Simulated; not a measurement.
# Bands by layer and vacuum level of monolayer T-PtSe2, strain +3 %

How far below the vacuum do the levels of monolayer T-PtSe2, strain +3 % lie, and where along the normal do they sit? Spin–orbit coupling is left out of the bands unless a step names it.

Main program and level: unnamed code; DFT, PBEsol, plane-wave PAW, scalar-relativistic; PAW set soft_1.

The database entry behind the starting cell has ideal inner coordinates that were not refined, so it need not match the best structure at ambient conditions.

**1. Set-up**

It takes space group P-3m1 (No. 164, trigonal). The conventional cell has a = 3.724 Å, b = 3.724 Å, c = 5.062 Å, α = 90.00°, β = 90.00°, γ = 120.00°. Nearest to Pt lie 6 Se at 2.49 Å. Nearest to Se lie 3 Pt at 2.49 Å. Farther neighbours and most contacts between anions are not listed.

**2. The crystal that the slab is cut from**

The crystal itself, as given and without relaxation, is the reference for what the surface changes.

The input, input.yaml:

```yaml
crystal:
  lattice:
    - [3.724, 0.0, 0.0]
    - [-1.862, 3.2250786037, 0.0]
    - [0.0, 0.0, 5.062]
  atoms:
    - { symbol: Pt, position: [0.0, 0.0, 0.0] }
    - { symbol: Se, position: [0.6666666667, 0.3333333333, 0.75] }
    - { symbol: Se, position: [0.3333333333, 0.6666666667, 0.25] }
kpoints:
  mp_grid: { grid: [12, 12, 6] }
scf:
  occupations: { method: fermi_dirac, width: 0.02 }
  n_extra_bands: 12
hamiltonian:
  xc: pbesol
  pseudopotentials: { kind: paw, paw: { folder: soft_1 }, xc_functional: pbe }
output:
  forces: true
  stress: true
  dos:
    projected: true
    de: 0.05
    e_range: [-30, 12]
    nscf_kmesh: { grid: [12, 12, 8] }
```

Command:

```console
> dft run input.yaml --threads 4 --pin off --max-ram 11264MiB --backend cpu --events-out ev --progress --plain --runs-dir out
```

Numbers of over 12 decimals in the logs are rounded to 6 here.

What it wrote:

```text
scf.n_extra_bands = 12 over 25 filled bands (N_el = 50.0): the run solves 37 bands
Engine: dft, x86_64-unknown-linux-gnu
Pseudopotentials: kind: paw
Pseudopotential: Pt, paw, valence charge 18, recommended cutoff 420 eV (normal), soft_1/Pt.paw
Pseudopotential: Se, paw, valence charge 16, recommended cutoff 420 eV (normal), soft_1/Se.paw
Functional definition: PBEsol
  exchange = pbesol_x
  correlation = pbesol_c
Crystal: 3 atoms, lattice volume = 60.796 Å³
Basis set: ecut = 420 eV, 1205 PW (Γ), exchange–correlation on 50×50×72 points (8 copies of the dense FFT grid, shifted against one another)
Bands: 37, of which v1, the nominal top of the filled ones, is band 25 counted from 1 (24 counted from 0)
Symmetry: 12 space group operations
Space group: P-3m1 (ITA 164), of the structure as read, at distance tolerance 3.9e-5 Å
k-points: 100 of 864
Non-local potential: Pt, projectors of the file, l = 0: 3, l = 1: 2, l = 2: 2, l = 3: 1
Non-local potential: Se, projectors of the file, l = 0: 2, l = 1: 2, l = 2: 3, l = 3: 1
PAW form: soft (Blöchl's): semilocal exchange-correlation on the pseudo side does not see the compensation charge
PAW frozen core: Pt, regenerated for the run's functional, and the local potential with it (the file was generated under x = pbe(κ = 0.804, μ = 0.219515), c = pbe(β = 0.066725))
PAW frozen core: Se, regenerated for the run's functional, and the local potential with it (the file was generated under x = pbe(κ = 0.804, μ = 0.219515), c = pbe(β = 0.066725))
PAW one-centre angular grid: Pt, 590 points (default); XC on 64 Gauss nodes
PAW one-centre angular grid: Se, 590 points (default); XC on 64 Gauss nodes
Initial density: superposition of atomic densities (chi_scale 0.1, normalization cell, long waves kept (reshape's long-wave potential 0.01 eV rms))
Initial wavefunctions: pseudopotential atomic-orbital guess
Functional: x = pbesol(κ = 0.804, μ = 0.123457), c = pbesol(β = 0.046)
SCF iter   1: F=—  HF=-23235.267948 eV  |F-HF|=—  |Δ(HF+E_count)|=         —  Δρ=5.19e-2  dr2=8.58e-1  ethr=3.10e-3  ⟨swp⟩=5.7  Hψ=15241  notcnv=0  defer=33
preconditioner: auto → LDOS  [metal: Δε(μ)=0.054 eV  Ē_g=14.327 eV  σ=0.020 eV  W_gap=0.48  n_scr=22 (ndim 8)  ℏωp=22.3 eV  f_vac=0.017  D(μ)=0.69/eV (n_scr^D=2)  β→1.0]
SCF iter   2: F=—  HF=-23235.144346 eV  |F-HF|=—  |Δ(HF+E_count)|=   1.24e-1  Δρ=2.25e-2  dr2=3.44e-1  ethr=1.72e-3  ⟨swp⟩=2.3  Hψ=7632  notcnv=0  defer=515
SCF iter   3: F=—  HF=-23235.037247 eV  |F-HF|=—  |Δ(HF+E_count)|=   1.07e-1  Δρ=3.88e-3  dr2=1.26e-2  ethr=6.89e-4  ⟨swp⟩=2.2  Hψ=6316  notcnv=0  defer=515
SCF iter   4: F=—  HF=-23235.032960 eV  |F-HF|=—  |Δ(HF+E_count)|=   4.29e-3  Δρ=9.93e-4  dr2=1.14e-3  ethr=2.52e-5  ⟨swp⟩=3.5  Hψ=7104  notcnv=0  defer=515
SCF iter   5: F=—  HF=-23235.032723 eV  |F-HF|=—  |Δ(HF+E_count)|=   2.37e-4  Δρ=1.62e-4  dr2=1.06e-5  ethr=2.27e-6  ⟨swp⟩=2.1  Hψ=4549  notcnv=0  defer=515
SCF iter   6: F=—  HF=-23235.032747 eV  |F-HF|=—  |Δ(HF+E_count)|=   2.38e-5  Δρ=2.60e-5  dr2=2.47e-7  ethr=2.11e-8  ⟨swp⟩=2.0  Hψ=4966  notcnv=0  defer=515
SCF iter   7: F=-23235.032747 eV  HF=-23235.032747 eV  |F-HF|=4.63e-9  |Δ(HF+E_count)|=   2.61e-7  Δρ=6.88e-6  dr2=3.09e-8  ethr=2.00e-10  ⟨swp⟩=9.7  Hψ=19777  notcnv=0
SCF 1 converged in 7 iterations: F = -23235.032747 eV  dr2 = 3.09e-8
  greatest PAW one-centre occupation: 1.000 electrons in one spin orbital (limit 2), on the Pt atom at site 0 (counted from 0), in its partial waves of l = 0
NSCF: frozen V_eff on 131 k-points
SCF converged after 7 iterations
Free energy (F): -23235.032747 eV
Harris-Foulkes:  -23235.032747 eV  (|F-HF|=4.63e-9)
Internal energy: -23235.031505 eV  (E = F + TS)
E sigma→0 (E₀):  -23235.032126 eV
Entropy (-TS):   -0.001242 eV (-0.414 meV/atom)
Fermi energy:    12.886094 eV
--- Per-component energies (eV) ---
  E_band       = -983.234247
  E_kinetic    = 818.703811
  E_local      = -7209.462873  (includes V_loc(G=0)·N_el)
  E_nonlocal   = -497.478809
  E_hartree    = 3528.832626
  E_xc         = -400.696553
  E_vxc        = -452.332820  (∫ρ·V_xc dr)
  E_paw        = -13519.298678  (= ΣΔE_a)
  E_vpaw       = -700.324419  (= ΣTr[D̂ρ^β])
  E_aug_tail   = 0.000401  (compensation charges beyond the density's cutoff)
  E_ewald      = -5957.935364
  E_core_change = 2.303935  (= ΣΔE_core)
  E_smearing   = -0.001242  (= −TS)
  E_closure    = 0.000000  (closes the sum)
  Σ components = -23235.032747   (vs F -23235.032747, Δ=0.00e0)
--- Forces (eV/Å), atoms counted from 1 ---
  atom   1  Pt    -0.00000000    -0.00000000     0.00000000
  atom   2  Se     0.00000000    -0.00000000    -0.30294822
  atom   3  Se    -0.00000000     0.00000000     0.30294822
  max |Σ_I F_I| component: 1.16e-18 eV/Å
--- Stress (GPa, compression-positive) ---
        2.625977      -0.000000      -0.000000
       -0.000000       2.625977       0.000000
       -0.000000       0.000000       1.131388
  P = ⅓ Tr σ = 2.1278 GPa (21.278 kbar)
--- Band table (eV; the first three rows and the last of 100) ---
  k-point 0: bands = [... 21 lower, 10.2526, 11.7714, 11.7714, 13.2490, 14.2974, 14.2974, 16.3324, 16.9250, ... 8 higher]
  k-point 1: bands = [... 21 lower, 10.2276, 11.6489, 11.6489, 12.6048, 14.5079, 14.5079, 16.5483, 17.5720, ... 8 higher]
  k-point 2: bands = [... 21 lower, 10.0858, 11.4337, 11.4337, 11.5501, 14.9288, 14.9288, 17.1332, 18.6141, ... 8 higher]
  k-point 99: bands = [... 21 lower, 8.6121, 9.1589, 10.3219, 10.3219, 14.8395, 14.8395, 19.3560, 20.0502, ... 8 higher]
```

Wall time 4.1 s (4 threads of Intel Xeon Platinum 8375C at 2.90GHz (Ice Lake), shared host); peak memory 0.55 GiB; 15 s of CPU time.

This step gave:

```
free energy                                    : -23235.0327 eV
energy at zero smearing                        : -23235.0321 eV
smearing term TS                               : 0.001242 eV
Fermi energy                                   : 12.89 eV
symmetry operations                            : 12
pressure                                       : 2.128 GPa
zero of energy                                 : Fermi level
share of occupied states in no projected shell : 0.0092 of the occupied states in the window
DOS at the Fermi level                         : 0.2838 states/eV/cell
```

This run's widths, added to any smearing of the DOS itself: Gaussian 0.2 eV, Lorentzian 0.05 eV. The intensity by binding energy, zero at the Fermi level; values in % of the maximum within 13 eV:

| binding energy (eV) | 21.2 eV | 150 eV | 1486.7 eV | 2150 eV | 8047.8 eV |
| --- | --- | --- | --- | --- | --- |
| -1 | 0.132 | 0.164 | 0.112 | 0.109 | 0.106 |
| 0 | 1.70 | 2.36 | 1.22 | 1.14 | 1.04 |
| 1 | 11.1 | 14.6 | 8.24 | 7.75 | 7.18 |
| 2 | 40.8 | 50.3 | 32.9 | 31.6 | 29.8 |
| 3 | 34.2 | 39.8 | 30.3 | 29.6 | 28.9 |
| 4 | 20.1 | 20.9 | 19.3 | 19.2 | 18.9 |
| 5 | 44.3 | 50.6 | 41.2 | 40.5 | 40.3 |
| 6 | 59.1 | 66.2 | 54.1 | 53.2 | 52.2 |
| 7 | 30.2 | 39.0 | 25.3 | 24.4 | 24.9 |
| 8 | 0.495 | 0.632 | 0.440 | 0.429 | 0.439 |
| 9 | 0.163 | 0.230 | 0.159 | 0.157 | 0.167 |
| 10 | 0.0914 | 0.168 | 0.105 | 0.104 | 0.122 |
| 11 | 0.0602 | 0.183 | 0.0968 | 0.0971 | 0.131 |
| 12 | - | 0.341 | 0.148 | 0.151 | 0.237 |
| 13 | - | 9.73 | 3.53 | 3.65 | 6.58 |
| 14 | - | 75.1 | 28.3 | 29.2 | 51.6 |
| 15 | - | 18.6 | 6.58 | 6.83 | 13.1 |
| 16 | - | 0.431 | 0.164 | 0.170 | 0.306 |
| 17 | - | 0.131 | 0.0551 | 0.0563 | 0.0922 |

Recipe: projected DOS times atomic cross section and asymmetry factor (unpolarised light, 54.7° from the beam), occupied states only, Fermi edge at 300 K, a Lorentzian width of 0.05 eV growing by 0 eV per eV of binding energy, and a resolution of 0.2 eV. Curves are cut 10 eV under the photon energy, above any shell that the free atom's threshold puts out of reach, or at the lower edge of the window: 11.2 eV at 21.2 eV, 17.2 eV at 150 eV, 17.2 eV at 1486.7 eV, 17.2 eV at 2150 eV and 17.2 eV at 8047.8 eV. Matrix elements of the solid and inelastic losses aren't modelled, nor non-dipole terms, which matter above 3 keV.

Share of each shell in the spectrum's area (%), by photon energy:

| shell | 21.2 eV | 150 eV | 1486.7 eV | 2150 eV | 8047.8 eV |
| --- | --- | --- | --- | --- | --- |
| Pt 6s | 0.1 | 0.9 | 0.7 | 0.8 | 2.2 |
| Pt 5d | 64.1 | 37.0 | 65.5 | 66.8 | 59.8 |
| Se 4s | 0.0 | 27.9 | 13.8 | 14.5 | 25.1 |
| Se 4p | 35.7 | 33.4 | 19.9 | 17.7 | 12.7 |

Cross sections used, in Mb an electron:

| shell | 21.2 eV | 150 eV | 1486.7 eV | 2150 eV | 8047.8 eV |
| --- | --- | --- | --- | --- | --- |
| Pt 6s | 0.067 | 0.0059 | 2.6e-4 | 1.5e-4 | 1.4e-5 |
| Pt 5d | 3.6 | 0.023 | 0.0022 | 0.0011 | 3.4e-5 |
| Se 4s | - | 0.040 | 0.0011 | 5.4e-4 | 3.3e-5 |
| Se 4p | 2.0 | 0.021 | 6.9e-4 | 2.9e-4 | 7.5e-6 |

The DOS rests on a finite mesh, so a small value at the Fermi level is uncertain. At the Fermi level the DOS is 0.28 states/eV a cell, and on the broadened curves Se 4p holds 70 % of the total there.

**3. Relaxation**

System of this step: PtSe2. The cell holds 3 atoms: 2 Se and 1 Pt. Its edges and angles: a = 3.836 Å, b = 3.836 Å, c = 17.531 Å, α = 90.0°, β = 90.0°, γ = 120.0°. It derives from PtSe2. How the cell was made: sheets cut from a layered crystal; 1 sheet; biaxial strain (%): 3. Regions: L1, 1 atom (1 Se); L2, 1 atom (1 Pt); L3, 1 atom (1 Se). Vacuum lies along c.

The cut or typed positions aren't at rest, and spectra shift with geometry, so the relaxation comes first. A dispersion term is on.

The input, input.yaml:

```yaml
crystal:
  lattice:
    - [3.83572, 0.0, 0.0]
    - [-1.91786, 3.3218309621, 0.0]
    - [0.0, 0.0, 17.531]
  atoms:
    - { symbol: Se, position: [0.333333333, 0.666666667, 0.572186413] }
    - { symbol: Pt, position: [0.0, 0.0, 0.5] }
    - { symbol: Se, position: [0.666666667, 0.333333333, 0.427813587] }
kpoints:
  mp_grid: { grid: [6, 6, 1] }
scf:
  occupations: { method: fermi_dirac, width: 0.02 }
  n_extra_bands: 8
hamiltonian:
  xc: pbesol
  pseudopotentials: { kind: paw, paw: { folder: soft_1 }, xc_functional: pbe }
  dispersion: d3bj
output:
  forces: true
  write_potential: true
  volumetric_format: []
relax:
  f_tol: 0.03
  max_steps: 45
```

What it wrote:

```text
[...]
Crystal: 3 atoms, lattice volume = 223.373 Å³
Basis set: ecut = 420 eV, 4343 PW (Γ), exchange–correlation on 54×54×240 points (8 copies of the dense FFT grid, shifted against one another)
Bands: 33, of which v1, the nominal top of the filled ones, is band 25 counted from 1 (24 counted from 0)
Symmetry: 12 space group operations
[...]
k-points: 7 of 36
[...]
SCF iter   1: F=—  HF=-23236.353675 eV  |F-HF|=—  |Δ(HF+E_count)|=         —  Δρ=4.33e-2  dr2=4.71e0  ethr=3.10e-3  ⟨swp⟩=7.0  Hψ=1066  notcnv=0
[...]
SCF iter   7: F=-23235.463884 eV  HF=-23235.463885 eV  |F-HF|=8.39e-7  |Δ(HF+E_count)|=   1.21e-5  Δρ=3.56e-5  dr2=4.42e-6  ethr=4.50e-8  ⟨swp⟩=12.0  Hψ=2106  notcnv=0
SCF 1 converged in 7 iterations: F = -23235.463884 eV  dr2 = 4.42e-6
[...]
relax step   1: F+E_penalty+E_count = -23235.46388389 eV  Δ(F+E_penalty+E_count) = +0.000e0 eV  max|allowed force component| = 5.482e-1 eV/Å  Δτ_max = 0.0000 Å  (7 SCF iters, dr2 threshold 2.25e-5 eV, accepted)
[...]
iter 1 solved again at ethr=4.29e-5 eV; its pass at ethr=3.10e-3 eV (dr2=2.15e-2 eV) is discarded
[...]
SCF iter   5: F=-23235.441109 eV  HF=-23235.441106 eV  |F-HF|=2.62e-6  |Δ(HF+E_count)|=   4.50e-6  Δρ=5.95e-5  dr2=6.32e-6  ethr=3.76e-8  ⟨swp⟩=11.0  Hψ=1905  notcnv=0
SCF 2 converged in 5 iterations: F = -23235.441109 eV  dr2 = 6.32e-6
relax step   2: F+E_penalty+E_count = -23235.44110889 eV  Δ(F+E_penalty+E_count) = +2.277e-2 eV  max|allowed force component| = 7.730e-1 eV/Å  Δτ_max = 0.1189 Å  (5 SCF iters, dr2 threshold 1.88e-5 eV, rejected (line search))
SCF iter   1: F=—  HF=-23235.494029 eV  |F-HF|=—  |Δ(HF+E_count)|=         —  Δρ=2.38e-3  dr2=6.13e-3  ethr=1.24e-4  ⟨swp⟩=5.6  Hψ=711  notcnv=0  defer=15
[...]
SCF iter   6: F=-23235.492405 eV  HF=-23235.492405 eV  |F-HF|=7.44e-8  |Δ(HF+E_count)|=   4.83e-7  Δρ=5.32e-6  dr2=7.73e-8  ethr=2.00e-10  ⟨swp⟩=8.9  Hψ=1708  notcnv=0
SCF 3 converged in 6 iterations: F = -23235.492405 eV  dr2 = 7.73e-8
relax step   3: F+E_penalty+E_count = -23235.49240486 eV  Δ(F+E_penalty+E_count) = -2.852e-2 eV  max|allowed force component| = 2.374e-2 eV/Å  Δτ_max = 0.0537 Å  (6 SCF iters, accepted)
NSCF: frozen V_eff on 7 k-points
the band table was solved once a step of the walk had ended and its energy, with any forces and stress, was formed, with the checks that follow a solve (1592 applications of the Hamiltonian). They found nothing against the state; the energy, forces and stress were not computed again (output.eigenvalues in the input reference)
WARN: The input density's exchange-correlation potential varies sharply where the density is thin. Do not read a vacuum level from v_tot or v_xc, or from such a field of the output density. On a cell that repeats whose density bears no net charge and no dipole along the vacuum's axis use v_es (v_loc + v_h of the components); under efield.dipole_correction with no amplitude use v_es + v_field, which holds any external [...]
SCF converged after 6 iterations
Free energy (F): -23235.492405 eV
[...]
Internal energy: -23235.492405 eV  (E = F + TS)
E sigma→0 (E₀):  -23235.492405 eV
Fermi energy:    -0.146924 eV
[...]
--- Forces (eV/Å), atoms counted from 1 ---
  atom   1  Se     0.00000000     0.00000000     0.02373697
  atom   2  Pt     0.00000000     0.00000000     0.00000000
  atom   3  Se     0.00000000    -0.00000000    -0.02373697
  max |Σ_I F_I| component: 1.73e-18 eV/Å
--- Band table (eV; the first three rows and the last of 7) ---
  k-point 0: bands = [... 21 lower, -2.0290, -1.4690, -1.2425, -1.2425, 1.8817, 1.8817, 3.4672, 4.1696, ... 4 higher]
  k-point 1: bands = [... 21 lower, -2.9089, -1.3522, -1.2692, -1.0053, 0.6032, 1.5865, 4.3537, 4.8049, ... 4 higher]
  k-point 2: bands = [... 21 lower, -3.2755, -2.3685, -2.1751, -1.3579, 0.6342, 1.5933, 3.8914, 5.4661, ... 4 higher]
  k-point 6: bands = [... 21 lower, -3.5686, -3.0162, -2.0689, -2.0689, 0.8129, 0.8129, 5.2586, 7.2871, ... 4 higher]
--- Relaxed structure (3 steps of the walk, 2 accepted, 0 SCFs on fresh bases) ---
  F+E_penalty+E_count = -23235.49240486 eV   max|allowed force component| = 2.374e-2 eV/Å
  atoms:
    - { symbol: Se, position: [0.333333, 0.666667, 0.569124] }
    - { symbol: Pt, position: [0, 0, 0.500000] }
    - { symbol: Se, position: [0.666667, 0.333333, 0.430876] }
```

Wall time 2.1 s (4 threads); peak memory 0.59 GiB; 6.9 s of CPU time.

Step by step:

| step | energy less that of the first step (eV) | largest force component (eV/Å) |
| --- | --- | --- |
| 1 | 0.0000 | 0.5482 |
| 2 | 0.0228 | 0.7730 |
| 3 | -0.0285 | 0.0237 |

Relaxation step 2 was tried and not accepted.

The run keeps the 12 symmetry operations that it works with, so distortions that break them were not tested.

The atoms that moved most (Å):

| atom | dx | dy | dz | length |
| --- | --- | --- | --- | --- |
| Se1 | 0.000 | 0.000 | -0.054 | 0.054 |
| Se3 | 0.000 | 0.000 | 0.054 | 0.054 |

The relaxed structure:

```xyz
3
Lattice="3.8357 0.0000 0.0000 -1.9179 3.3218 0.0000 0.0000 0.0000 17.5310" Properties=species:S:1:pos:R:3
Se    0.0000    2.2146    9.9773
Pt    0.0000    0.0000    8.7655
Se    1.9179    1.1073    7.5537
```

Numbers from this step:

* free energy: -23235.4924 eV
* Fermi energy: -0.1469 eV
* gap on the k-mesh: 1.493 eV
* ionisation potential, upper face: 5.667 eV
* upper vacuum level less the lowest empty level (Kohn–Sham affinity): 4.174 eV
* ionisation potential, lower face: 5.667 eV

The relaxation ends 9.5 meV an atom lower, with a largest force component of 0.024 eV/Å.

**4. Bands by layer**

The main run: bands along the zone's path, the projected DOS and the planar potential.

The input, input.yaml:

```yaml
crystal:
  lattice:
    - [3.8357200002, 0.0, 0.0]
    - [-1.9178600001, 3.321830962, 0.0]
    - [0.0, 0.0, 17.531]
  atoms:
    - { symbol: Se, position: [0.3333333333, 0.6666666667, 0.5691243414] }
    - { symbol: Pt, position: [0.0, 0.0, 0.5] }
    - { symbol: Se, position: [0.6666666667, 0.3333333333, 0.4308756586] }
kpoints:
  mp_grid: { grid: [12, 12, 1] }
scf:
  occupations: { method: fermi_dirac, width: 0.02 }
  n_extra_bands: 8
hamiltonian:
  xc: pbesol
  pseudopotentials: { kind: paw, paw: { folder: soft_1 }, xc_functional: pbe }
output:
  forces: true
  write_potential: true
  volumetric_format: []
  dos:
    projected: true
    de: 0.05
    e_range: [-30, 12]
    method: { smearing: { sigma: 0.12, scheme: gaussian } }
  eigenstates:
    kpoints:
      - [0.33333333, 0.33333333, 0.0]
      - [0.31666667, 0.31666667, 0.0]
      - [0.3, 0.3, 0.0]
      - [0.28333333, 0.28333333, 0.0]
      - [0.26666667, 0.26666667, 0.0]
      - [0.25, 0.25, 0.0]
      # [... 40 more points ...]
      - [0.36666667, 0.26666667, 0.0]
      - [0.35, 0.3, 0.0]
    e_range: [-8.0, 6.0]
    unfold:
      supercell_matrix: [[1, 0, 0], [0, 1, 0], [0, 0, 1]]
      layers:
        axis: 3
        edges: [0.202708, 0.402355, 0.465775, 0.534225, 0.597645, 0.797292]
```

What it wrote:

```text
[...]
Crystal: 3 atoms, lattice volume = 223.373 Å³
Basis set: ecut = 420 eV, 4343 PW (Γ), exchange–correlation on 54×54×240 points (8 copies of the dense FFT grid, shifted against one another)
Bands: 33, of which v1, the nominal top of the filled ones, is band 25 counted from 1 (24 counted from 0)
Symmetry: 12 space group operations
[...]
k-points: 19 of 144
[...]
SCF iter   1: F=—  HF=-23235.720861 eV  |F-HF|=—  |Δ(HF+E_count)|=         —  Δρ=4.31e-2  dr2=4.65e0  ethr=3.10e-3  ⟨swp⟩=7.6  Hψ=2951  notcnv=0
[...]
SCF iter   8: F=-23234.831812 eV  HF=-23234.831812 eV  |F-HF|=8.59e-9  |Δ(HF+E_count)|=   1.29e-6  Δρ=4.91e-6  dr2=3.58e-8  ethr=2.00e-10  ⟨swp⟩=16.9  Hψ=5424  notcnv=0
SCF 1 converged in 8 iterations: F = -23234.831812 eV  dr2 = 3.58e-8
[...]
SCF converged after 8 iterations
Free energy (F): -23234.831812 eV
[...]
Internal energy: -23234.831812 eV  (E = F + TS)
E sigma→0 (E₀):  -23234.831812 eV
Fermi energy:    -0.288625 eV
[...]
--- Forces (eV/Å), atoms counted from 1 ---
  atom   1  Se    -0.00000000     0.00000000     0.07762198
  atom   2  Pt    -0.00000000     0.00000000     0.00000000
  atom   3  Se    -0.00000000    -0.00000000    -0.07762198
  max |Σ_I F_I| component: 2.89e-18 eV/Å
--- Band table (eV; the first three rows and the last of 19) ---
  k-point 0: bands = [... 21 lower, -2.0257, -1.4675, -1.2385, -1.2385, 1.8855, 1.8855, 3.4695, 4.1717, ... 4 higher]
  k-point 1: bands = [... 21 lower, -2.3734, -1.3297, -1.2463, -1.1776, 1.4210, 1.7764, 3.7482, 4.4519, ... 4 higher]
  k-point 2: bands = [... 21 lower, -2.9054, -1.3486, -1.2664, -1.0034, 0.6067, 1.5903, 4.3552, 4.8054, ... 4 higher]
  k-point 18: bands = [... 21 lower, -3.5664, -3.0119, -2.0661, -2.0661, 0.8156, 0.8156, 5.2626, 7.2897, ... 4 higher]
```

It took 4 s on 4 threads; peak memory 0.66 GiB.

Numbers from this step:

| Quantity | Value |
| --- | --- |
| free energy | -23234.8318 eV |
| Fermi energy | -0.2886 eV |
| gap on the k-mesh | 1.134 eV |
| zero of energy | valence-band maximum |
| ionisation potential, upper face | 5.616 eV |
| upper vacuum level less the lowest empty level (Kohn–Sham affinity) | 4.505 eV |
| ionisation potential, lower face | 5.616 eV |
| gap on the path | 1.111 eV |

(Part 1 of 2 ends here.)

[Logs are printed without paths, hosts, clocks, repeated set-up lines and the standing remarks that a program may print on its own settings, such as how far it seeks lower states.]

[Hosts, paths, dates, database ids (printed as entryN), source tags and the programs' standing remarks are cut or masked in the printed files.]

[Maps of the electrostatic potential energy from the program leave out the sawtooth potential of an applied field or a dipole correction, so their vacuum need not be flat; work functions include it.]
